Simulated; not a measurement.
# Molecular dynamics of fluorite-type NbH2, an end member of the NbH2–ScH2 series (96 atoms)

Aim: follow fluorite-type NbH2, an end member of the NbH2–ScH2 series (96 atoms) for a short time with forces from DFT, then look at structure and electrons in the last frame.

Program: an electronic-structure code. Level of theory: Kohn-Sham DFT, PBE, PAW (set soft_2), plane waves. Results are calculated unless marked as measured.

### 1. Starting point

The cell holds 96 atoms: 32 Nb and 64 H. Its edges and angles: a = 9.126 Å, b = 9.126 Å, c = 9.126 Å, α = 90.0°, β = 90.0°, γ = 90.0°. It derives from NbH2 (fluorite-type), repeated 2×2×2. Fluorite-type NbH2, 2 x 2 x 2 conventional cells, 0 of 32 Nb sites given to Sc at random (x = 0.000), lattice by Vegard's rule (a = 4.563 Å); every coordinate displaced by a Gaussian of 0.02 Å.

### 2. Dynamics at 300 K

A Nosé–Hoover thermostat steers the temperature while disturbing the dynamics little. The time step is 0.5 fs, short enough for the stretching of bonds to hydrogen.

input.yaml

```yaml
crystal:
  lattice:
    - [9.126, 0.0, 0.0]
    - [0.0, 9.126, 0.0]
    - [0.0, 0.0, 9.126]
  atoms:
    - { symbol: Nb, position: [0.00247, 0.00266, 0.99588] }
    - { symbol: H, position: [0.12294, 0.12456, 0.12682] }
    - { symbol: H, position: [0.37776, 0.37584, 0.37789] }
    - { symbol: Nb, position: [0.00224, 0.24982, 0.24703] }
    - { symbol: H, position: [0.12364, 0.38012, 0.37324] }
    - { symbol: H, position: [0.37478, 0.12557, 0.12506] }
    - { symbol: Nb, position: [0.24722, 0.99623, 0.24979] }
    - { symbol: H, position: [0.3772, 0.12736, 0.37535] }
    - { symbol: H, position: [0.12329, 0.37409, 0.12342] }
    - { symbol: Nb, position: [0.25074, 0.24862, 0.00141] }
    - { symbol: H, position: [0.37535, 0.37104, 0.12558] }
    - { symbol: H, position: [0.12456, 0.1274, 0.37848] }
    - { symbol: Nb, position: [0.99812, 0.00111, 0.50103] }
    - { symbol: H, position: [0.1241, 0.12617, 0.62166] }
    - { symbol: H, position: [0.37809, 0.37702, 0.87348] }
    - { symbol: Nb, position: [0.00211, 0.24919, 0.74725] }
    - { symbol: H, position: [0.12569, 0.37365, 0.8752] }
    - { symbol: H, position: [0.37268, 0.12747, 0.62644] }
    - { symbol: Nb, position: [0.24883, 0.99978, 0.75433] }
    - { symbol: H, position: [0.37704, 0.12511, 0.87577] }
    - { symbol: H, position: [0.1255, 0.37431, 0.62251] }
    - { symbol: Nb, position: [0.25077, 0.25, 0.49821] }
    - { symbol: H, position: [0.3732, 0.37631, 0.62682] }
    - { symbol: H, position: [0.12423, 0.12457, 0.87806] }
    - { symbol: Nb, position: [0.99832, 0.49962, 0.00117] }
    - { symbol: H, position: [0.12239, 0.62347, 0.13089] }
    - { symbol: H, position: [0.37254, 0.87615, 0.3781] }
    - { symbol: Nb, position: [0.00067, 0.74647, 0.2526] }
    - { symbol: H, position: [0.12684, 0.87659, 0.37287] }
    - { symbol: H, position: [0.37258, 0.62903, 0.1255] }
    - { symbol: Nb, position: [0.24839, 0.49905, 0.25039] }
    - { symbol: H, position: [0.37931, 0.62203, 0.37068] }
    - { symbol: H, position: [0.12379, 0.87197, 0.12697] }
    - { symbol: Nb, position: [0.24878, 0.75168, 0.00092] }
    - { symbol: H, position: [0.37776, 0.87271, 0.12716] }
    - { symbol: H, position: [0.12531, 0.6276, 0.37765] }
    - { symbol: Nb, position: [0.99405, 0.50367, 0.49727] }
    - { symbol: H, position: [0.1292, 0.62326, 0.62464] }
    - { symbol: H, position: [0.37535, 0.87527, 0.87402] }
    - { symbol: Nb, position: [0.99901, 0.7496, 0.7541] }
    - { symbol: H, position: [0.12531, 0.87228, 0.87765] }
    - { symbol: H, position: [0.37282, 0.62639, 0.62462] }
    - { symbol: Nb, position: [0.25019, 0.4983, 0.7494] }
    - { symbol: H, position: [0.37717, 0.62901, 0.86904] }
    - { symbol: H, position: [0.12388, 0.87462, 0.62789] }
    - { symbol: Nb, position: [0.24831, 0.74922, 0.50058] }
    - { symbol: H, position: [0.37668, 0.87712, 0.62704] }
    - { symbol: H, position: [0.12509, 0.6232, 0.87404] }
    - { symbol: Nb, position: [0.50084, 0.00417, 0.99674] }
    - { symbol: H, position: [0.62733, 0.12664, 0.12455] }
    - { symbol: H, position: [0.87637, 0.37627, 0.37584] }
    - { symbol: Nb, position: [0.50478, 0.24964, 0.24797] }
    - { symbol: H, position: [0.62359, 0.37171, 0.37308] }
    - { symbol: H, position: [0.87464, 0.12634, 0.12395] }
    - { symbol: Nb, position: [0.74965, 0.00125, 0.25121] }
    - { symbol: H, position: [0.87147, 0.12489, 0.37983] }
    - { symbol: H, position: [0.62218, 0.37769, 0.1231] }
    - { symbol: Nb, position: [0.75079, 0.24995, 0.99853] }
    - { symbol: H, position: [0.87592, 0.37695, 0.12371] }
    - { symbol: H, position: [0.62256, 0.12606, 0.37755] }
    - { symbol: Nb, position: [0.49787, 0.00204, 0.5005] }
    - { symbol: H, position: [0.62852, 0.12346, 0.62668] }
    - { symbol: H, position: [0.87791, 0.37641, 0.87485] }
    - { symbol: Nb, position: [0.49938, 0.24729, 0.74971] }
    - { symbol: H, position: [0.62549, 0.37556, 0.87364] }
    - { symbol: H, position: [0.87386, 0.12053, 0.62525] }
    - { symbol: Nb, position: [0.74697, 0.0004, 0.74863] }
    - { symbol: H, position: [0.87839, 0.12218, 0.87544] }
    - { symbol: H, position: [0.62338, 0.37203, 0.62407] }
    - { symbol: Nb, position: [0.74865, 0.25005, 0.50165] }
    - { symbol: H, position: [0.87341, 0.3789, 0.62487] }
    - { symbol: H, position: [0.62703, 0.12723, 0.87402] }
    - { symbol: Nb, position: [0.49689, 0.50219, 0.99766] }
    - { symbol: H, position: [0.62397, 0.62126, 0.12574] }
    - { symbol: H, position: [0.87418, 0.87774, 0.3726] }
    - { symbol: Nb, position: [0.49678, 0.75083, 0.25016] }
    - { symbol: H, position: [0.62349, 0.87861, 0.3769] }
    - { symbol: H, position: [0.87242, 0.62848, 0.12384] }
    [... 12 atom lines left out ...]
    - { symbol: Nb, position: [0.74709, 0.50386, 0.75323] }
    - { symbol: H, position: [0.87425, 0.62537, 0.87681] }
    - { symbol: H, position: [0.62399, 0.87588, 0.6215] }
    - { symbol: Nb, position: [0.75022, 0.74966, 0.50205] }
    - { symbol: H, position: [0.87523, 0.87572, 0.62562] }
    - { symbol: H, position: [0.62447, 0.62591, 0.87234] }
kpoints:
  mp_grid: { grid: [1, 1, 1] }
hamiltonian:
  xc: pbe
scf:
  occupations: { method: gaussian, width: 0.025 }
output:
  forces: true
  stress: true
md:
  timestep: 0.5
  n_steps: 58
  ensemble: nvt_nose_hoover
  temperature: 300
  initial_velocities: maxwell_boltzmann
  seed: 7974
```

On the command line:

```sh
dft run input.yaml --threads 8 --pin off --max-ram 15872MiB --backend cpu --events-out ev --progress --plain --runs-dir out
```

Numbers of over 12 decimals in the logs are rounded to 6 here.

The log of the run:

```text
Warning: md: disabling space-group detection — thermal motion breaks the input geometry's symmetry, so no spatial operation reduces the k-mesh or symmetrises the density; time reversal is kept, so that k and −k are solved as one point where they differ and the mesh holds both, and exact exchange and, on two spinor components, a DFT+U term hold to it where the run has them: [...]
Warning: output.stress: scf.convergence.dr2_threshold = 9.6e-8 eV (the default of an md: trajectory) is looser than the 9.6e-9 eV advised for a printed stress (1e-10 eV for each atom of the cell: 96). What an SCF threshold leaves in a stress goes as its square root, and in the free energy as the threshold itself, and one threshold admits the most on a small cell: [...]
Engine: dft, aarch64-unknown-linux-gnu
Pseudopotentials: kind: paw
Pseudopotential: Nb, paw, valence charge 13, recommended cutoff 420 eV (normal), Nb.paw
Pseudopotential: H, paw, valence charge 1, recommended cutoff 420 eV (normal), H.paw
[... 5 lines on functional and potentials left out ...]
Crystal: 96 atoms, lattice volume = 760.049 Å³
Basis set: ecut = 420 eV, 14795 PW (Γ), exchange–correlation on 128×128×128 points (8 copies of the dense FFT grid, shifted against one another)
Bands: 336, of which v1, the nominal top of the filled ones, is band 240 counted from 1 (239 counted from 0)
Symmetry: 1 space group operations
k-points: 1
[... 5 lines on functional and potentials left out ...]
Initial density: superposition of atomic densities (neutral atoms: chi_scale 0, normalization atom), corrected by the library's trained network
Initial wavefunctions: pseudopotential atomic-orbital guess
Functional: x = pbe(κ = 0.804, μ = 0.219515), c = pbe(β = 0.066725)
SCF iter   1: F=—  HF=-146699.776994 eV  |F-HF|=—  |Δ(HF+E_count)|=         —  Δρ=8.48e-3  dr2=8.70e-1  ethr=1.77e-3  ⟨swp⟩=5.0  Hψ=1234  notcnv=0  defer=12
preconditioner: auto → Kerker (q_TF=auto, 2.527 Å⁻¹)  [metal: Δε(μ)=0.012 eV  Ē_g=6.994 eV  σ=0.025 eV  W_gap=0.27  n_scr=202 (ndim 8)  ℏωp=20.2 eV  f_vac=0.000  D(μ)=284.51/eV (n_scr^D=7122)]
SCF iter   2: F=—  HF=-146699.721621 eV  |F-HF|=—  |Δ(HF+E_count)|=   5.54e-2  Δρ=4.29e-3  dr2=2.18e-1  ethr=1.81e-4  ⟨swp⟩=2.0  Hψ=388  notcnv=0  defer=56
SCF iter   3: F=—  HF=-146699.703613 eV  |F-HF|=—  |Δ(HF+E_count)|=   1.80e-2  Δρ=1.09e-3  dr2=9.08e-3  ethr=4.55e-5  ⟨swp⟩=2.0  Hψ=352  notcnv=0  defer=64
SCF iter   4: F=—  HF=-146699.702877 eV  |F-HF|=—  |Δ(HF+E_count)|=   7.36e-4  Δρ=4.76e-4  dr2=1.78e-3  ethr=1.89e-6  ⟨swp⟩=2.0  Hψ=277  notcnv=0  defer=64
SCF iter   5: F=—  HF=-146699.702741 eV  |F-HF|=—  |Δ(HF+E_count)|=   1.36e-4  Δρ=2.22e-4  dr2=3.05e-4  ethr=3.70e-7  ⟨swp⟩=2.0  Hψ=322  notcnv=0  defer=64
SCF iter   6: F=—  HF=-146699.702726 eV  |F-HF|=—  |Δ(HF+E_count)|=   1.49e-5  Δρ=8.60e-5  dr2=4.31e-5  ethr=6.35e-8  ⟨swp⟩=2.0  Hψ=273  notcnv=0  defer=64
SCF iter   7: F=—  HF=-146699.705047 eV  |F-HF|=—  |Δ(HF+E_count)|=   2.32e-3  Δρ=3.46e-5  dr2=7.98e-6  ethr=8.98e-9  ⟨swp⟩=2.0  Hψ=343  notcnv=0  defer=64
SCF iter   8: F=—  HF=-146699.705047 eV  |F-HF|=—  |Δ(HF+E_count)|=   1.31e-7  Δρ=1.24e-5  dr2=1.03e-6  ethr=1.66e-9  ⟨swp⟩=1.0  Hψ=272  notcnv=0  defer=64
SCF iter   9: F=—  HF=-146699.705047 eV  |F-HF|=—  |Δ(HF+E_count)|=   1.05e-8  Δρ=4.56e-6  dr2=1.56e-7  ethr=2.14e-10  ⟨swp⟩=2.0  Hψ=274  notcnv=0  defer=64
SCF iter  10: F=-146699.705047 eV  HF=-146699.705047 eV  |F-HF|=1.08e-8  |Δ(HF+E_count)|=   6.75e-9  Δρ=1.65e-6  dr2=1.92e-8  ethr=2.00e-11  ⟨swp⟩=3.0  Hψ=794  notcnv=0
SCF 1 converged in 10 iterations: F = -146699.705047 eV  dr2 = 1.92e-8
  greatest PAW one-centre occupation: 0.998 electrons in one spin orbital (limit 2), on the Nb atom at site 87 (counted from 0), in its partial waves of l = 0
md step     0: t =     0.00 fs  T =   300.0 K  F+E_penalty+E_count = -146699.70504666 eV  E_kin = 3.683910 eV  conserved = -146696.02113669 eV  P_inst = 3.9505 GPa  (10 SCF iters)
[...]
md step     1: t =     0.50 fs  T =   299.2 K  F+E_penalty+E_count = -146699.69482681 eV  E_kin = 3.673665 eV  conserved = -146696.02116206 eV  P_inst = 3.9538 GPa  (8 SCF iters)
[...]
md step     2: t =     1.00 fs  T =   294.2 K  F+E_penalty+E_count = -146699.63316799 eV  E_kin = 3.612180 eV  conserved = -146696.02098928 eV  P_inst = 3.9707 GPa  (8 SCF iters)
md step     3: t =     1.50 fs  T =   285.2 K  F+E_penalty+E_count = -146699.52291688 eV  E_kin = 3.502298 eV  conserved = -146696.02062395 eV  P_inst = 4.0010 GPa  (8 SCF iters)
md step     4: t =     2.00 fs  T =   272.8 K  F+E_penalty+E_count = -146699.36988038 eV  E_kin = 3.349806 eV  conserved = -146696.02009295 eV  P_inst = 4.0435 GPa  (8 SCF iters)
md step     5: t =     2.50 fs  T =   257.6 K  F+E_penalty+E_count = -146699.18243930 eV  E_kin = 3.163045 eV  conserved = -146696.01944064 eV  P_inst = 4.0969 GPa  (4 SCF iters)
md step     6: t =     3.00 fs  T =   240.4 K  F+E_penalty+E_count = -146698.97094114 eV  E_kin = 2.952323 eV  conserved = -146696.01871138 eV  P_inst = 4.1587 GPa  (4 SCF iters)
md step     7: t =     3.50 fs  T =   222.3 K  F+E_penalty+E_count = -146698.74707612 eV  E_kin = 2.729307 eV  conserved = -146696.01793448 eV  P_inst = 4.2255 GPa  (4 SCF iters)
[...]
md step    11: t =     5.50 fs  T =   159.8 K  F+E_penalty+E_count = -146697.97715798 eV  E_kin = 1.962728 eV  conserved = -146696.01517864 eV  P_inst = 4.4651 GPa  (4 SCF iters)
md step    12: t =     6.00 fs  T =   151.3 K  F+E_penalty+E_count = -146697.87159556 eV  E_kin = 1.857717 eV  conserved = -146696.01485251 eV  P_inst = 4.5019 GPa  (4 SCF iters)
md step    13: t =     6.50 fs  T =   146.7 K  F+E_penalty+E_count = -146697.81544953 eV  E_kin = 1.801933 eV  conserved = -146696.01475077 eV  P_inst = 4.5254 GPa  (3 SCF iters)
md step    14: t =     7.00 fs  T =   146.3 K  F+E_penalty+E_count = -146697.81036816 eV  E_kin = 1.797027 eV  conserved = -146696.01487769 eV  P_inst = 4.5350 GPa  (3 SCF iters)
md step    15: t =     7.50 fs  T =   149.9 K  F+E_penalty+E_count = -146697.85438991 eV  E_kin = 1.841068 eV  conserved = -146696.01521153 eV  P_inst = 4.5312 GPa  (3 SCF iters)
md step    16: t =     8.00 fs  T =   157.1 K  F+E_penalty+E_count = -146697.94228418 eV  E_kin = 1.928879 eV  conserved = -146696.01570732 eV  P_inst = 4.5150 GPa  (3 SCF iters)
md step    17: t =     8.50 fs  T =   167.2 K  F+E_penalty+E_count = -146698.06622301 eV  E_kin = 2.052701 eV  conserved = -146696.01630667 eV  P_inst = 4.4884 GPa  (3 SCF iters)
md step    18: t =     9.00 fs  T =   179.4 K  F+E_penalty+E_count = -146698.21667209 eV  E_kin = 2.203074 eV  conserved = -146696.01694736 eV  P_inst = 4.4538 GPa  (3 SCF iters)
md step    19: t =     9.50 fs  T =   193.0 K  F+E_penalty+E_count = -146698.38336211 eV  E_kin = 2.369791 eV  conserved = -146696.01757179 eV  P_inst = 4.4137 GPa  (3 SCF iters)
md step    20: t =    10.00 fs  T =   207.1 K  F+E_penalty+E_count = -146698.55620694 eV  E_kin = 2.542821 eV  conserved = -146696.01813045 eV  P_inst = 4.3706 GPa  (7 SCF iters)
md step    21: t =    10.50 fs  T =   220.9 K  F+E_penalty+E_count = -146698.72606675 eV  E_kin = 2.713058 eV  conserved = -146696.01859067 eV  P_inst = 4.3270 GPa  (3 SCF iters)
md step    22: t =    11.00 fs  T =   234.0 K  F+E_penalty+E_count = -146698.88529092 eV  E_kin = 2.872866 eV  conserved = -146696.01893488 eV  P_inst = 4.2846 GPa  (3 SCF iters)
md step    23: t =    11.50 fs  T =   245.6 K  F+E_penalty+E_count = -146699.02802346 eV  E_kin = 3.016384 eV  conserved = -146696.01915965 eV  P_inst = 4.2453 GPa  (4 SCF iters)
[...]
md step    51: t =    25.50 fs  T =   285.7 K  F+E_penalty+E_count = -146699.47957357 eV  E_kin = 3.508086 eV  conserved = -146696.01818157 eV  P_inst = 4.3178 GPa  (3 SCF iters)
md step    52: t =    26.00 fs  T =   292.3 K  F+E_penalty+E_count = -146699.55974253 eV  E_kin = 3.589876 eV  conserved = -146696.01844518 eV  P_inst = 4.3189 GPa  (3 SCF iters)
md step    53: t =    26.50 fs  T =   298.4 K  F+E_penalty+E_count = -146699.63244917 eV  E_kin = 3.664267 eV  conserved = -146696.01869386 eV  P_inst = 4.3211 GPa  (3 SCF iters)
md step    54: t =    27.00 fs  T =   303.5 K  F+E_penalty+E_count = -146699.69388484 eV  E_kin = 3.727464 eV  conserved = -146696.01890550 eV  P_inst = 4.3255 GPa  (3 SCF iters)
md step    55: t =    27.50 fs  T =   307.5 K  F+E_penalty+E_count = -146699.74084470 eV  E_kin = 3.776272 eV  conserved = -146696.01905831 eV  P_inst = 4.3329 GPa  (3 SCF iters)
md step    56: t =    28.00 fs  T =   310.1 K  F+E_penalty+E_count = -146699.77103561 eV  E_kin = 3.808407 eV  conserved = -146696.01913550 eV  P_inst = 4.3442 GPa  (3 SCF iters)
md step    57: t =    28.50 fs  T =   311.3 K  F+E_penalty+E_count = -146699.78332864 eV  E_kin = 3.822732 eV  conserved = -146696.01913106 eV  P_inst = 4.3599 GPa  (3 SCF iters)
[...]
md step    58: t =    29.00 fs  T =   311.0 K  F+E_penalty+E_count = -146699.77791793 eV  E_kin = 3.819438 eV  conserved = -146696.01904067 eV  P_inst = 4.3800 GPa  (7 SCF iters)
SCF converged after 7 iterations
Free energy (F): -146699.777918 eV
Harris-Foulkes:  -146699.777918 eV  (|F-HF|=3.78e-9)
Internal energy: -146699.747474 eV  (E = F + TS)
E sigma→0 (E₀):  -146699.762696 eV
Entropy (-TS):   -0.030444 eV (-0.317 meV/atom)
Fermi energy:    15.142389 eV
--- Per-component energies (eV) ---
  E_band       = -3345.609703
  E_kinetic    = 13571.893227
  E_local      = -25981.345116  (includes V_loc(G=0)·N_el)
  E_nonlocal   = 3915.356229
  E_hartree    = 8114.298067
  E_xc         = -6228.207566
  E_vxc        = -7609.519555  (∫ρ·V_xc dr)
  E_paw        = -98378.975020  (= ΣΔE_a)
  E_vpaw       = -3470.510903  (= ΣTr[D̂ρ^β])
  E_aug_tail   = -0.079769  (compensation charges beyond the density's cutoff)
  E_ewald      = -41712.687526
  E_smearing   = -0.030444  (= −TS)
  E_closure    = 0.000000  (closes the sum)
  Σ components = -146699.777918   (vs F -146699.777918, Δ=0.00e0)
--- Forces (eV/Å), atoms counted from 1 ---
  atom   1  Nb     0.07601861    -0.40592723    -0.13518825
  atom   2  H      0.27118716     0.47540197    -0.06950870
  atom   3  H      0.45414321     0.03050014    -0.09723881
  atom   4  Nb    -0.36098661     0.25207424    -0.74189750
  atom   5  H      0.07643132    -0.18175962    -0.14917855
  atom   6  H     -0.04969888    -0.09069311     0.21218364
  atom   7  Nb     0.73329792    -0.52599410     0.02780176
  atom   8  H     -0.08124750    -0.06548474    -0.36860201
  atom   9  H     -0.37360131    -0.48443749    -0.06091011
  atom  10  Nb     0.20265898    -0.30215082     0.15507748
  atom  11  H      0.23201044     0.19414336    -0.21966246
  atom  12  H      0.00943849    -0.15897991    -0.45900782
  atom  13  Nb     0.31808061    -0.27099380     0.22240348
  atom  14  H      0.08039727    -0.16176901    -0.12972602
[...]
atom  95  H     -0.27272279    -0.33286729     0.43240500
  atom  96  H      0.41431683    -0.10672689     0.73871499
  max |Σ_I F_I| component: 1.77e-5 eV/Å
--- Stress (GPa, compression-positive) ---
        4.462223      -0.114409       0.359390
       -0.114409       3.870479      -0.472857
        0.359390      -0.472857       3.180216
  P = ⅓ Tr σ = 3.8376 GPa (38.376 kbar)
--- MD trajectory: 58 steps, t = 0.0 → 29.0 fs ---
  final state: T = 311.0 K   F+E_penalty+E_count = -146699.77791793 eV   E_kin = 3.819438 eV
  conserved energy: peak-to-peak 6.411e-3 eV (6.678e-5 eV/atom) over 29.0 fs
```

Wall time 2.1 min (8 threads of Arm Neoverse V1, shared host); peak memory 1.1 GiB.

In the SCF lines HF is the Harris–Foulkes energy and dr2 the Hartree energy of the density residual, in eV; the loop may stop once dr2 is under the threshold and the program's other checks hold. Hψ counts applications of the Hamiltonian.

The program notes that the SCF threshold is loose for the stress and it switched symmetry off.

Rows from the run:

| time (fs) | T (K) | potential (meV/atom) | conserved (meV/atom) |
| --- | --- | --- | --- |
| 0.0 | 300 | 0.0 | 0.00 |
| 2.0 | 273 | 3.5 | 0.01 |
| 4.0 | 204 | 12.3 | 0.04 |
| 6.0 | 151 | 19.1 | 0.07 |
| 7.5 | 150 | 19.3 | 0.06 |
| 9.5 | 193 | 13.8 | 0.04 |
| 11.5 | 246 | 7.1 | 0.02 |
| 13.5 | 275 | 3.4 | 0.02 |
| 15.5 | 277 | 3.1 | 0.03 |
| 17.5 | 265 | 4.7 | 0.03 |
| 19.5 | 251 | 6.6 | 0.04 |
| 21.5 | 246 | 7.3 | 0.04 |
| 23.0 | 255 | 6.3 | 0.04 |
| 25.0 | 279 | 3.2 | 0.03 |
| 27.0 | 304 | 0.1 | 0.02 |
| 29.0 | 311 | -0.8 | 0.02 |

Mean square displacement from the first frame to the last: Nb 0.0091 Å², H 0.0092 Å².

Table of mean square displacement by time lag:

| time lag (fs) | H (Å²) | Nb (Å²) |
| --- | --- | --- |
| 0.50 | 9.7e-5 | 3.6e-6 |
| 1.00 | 3.8e-4 | 1.4e-5 |
| 1.50 | 8.5e-4 | 3.2e-5 |
| 2.00 | 0.00149 | 5.7e-5 |
| 3.00 | 0.00321 | 1.3e-4 |
| 4.00 | 0.00544 | 2.2e-4 |
| 4.50 | 0.00670 | 2.8e-4 |
| 5.00 | 0.00804 | 3.5e-4 |
| 5.50 | 0.00944 | 4.2e-4 |
| 6.00 | 0.0109 | 4.9e-4 |
| 6.50 | 0.0124 | 5.7e-4 |
| 8.00 | 0.0169 | 8.5e-4 |
| 8.50 | 0.0184 | 9.5e-4 |
| 9.00 | 0.0198 | 0.00106 |
| 9.50 | 0.0212 | 0.00117 |
| 10.00 | 0.0226 | 0.00129 |
| 11.00 | 0.0252 | 0.00154 |
| 11.50 | 0.0264 | 0.00168 |
| 12.50 | 0.0285 | 0.00195 |
| 13.00 | 0.0294 | 0.00210 |
| 13.50 | 0.0303 | 0.00225 |
| 14.50 | 0.0315 | 0.00256 |

The drift taken off is the plain mean over atoms, not the centre of mass, so with hydrogen in the cell the heavy atoms' values at short lags are too large.

Over the second half of 29 fs the temperature averages 272 K with swings of 21 K r.m.s. The conserved energy stays within 0.067 meV/atom, peak to peak. From first frame to last H has the largest mean square displacement, 0.0092 Å² at the end; the farthest move is 0.18 Å. The run spans 0.03 ps, too short for its means to be equilibrium values.

(Continued in part 2 of 2.)

[Logs are printed without paths, hosts, clocks, repeated set-up lines and the standing remarks that a program may print on its own settings, such as how far it seeks lower states.]

[Hosts, paths, dates, database ids (printed as entryN), source tags and the programs' standing remarks are cut or masked in the printed files.]
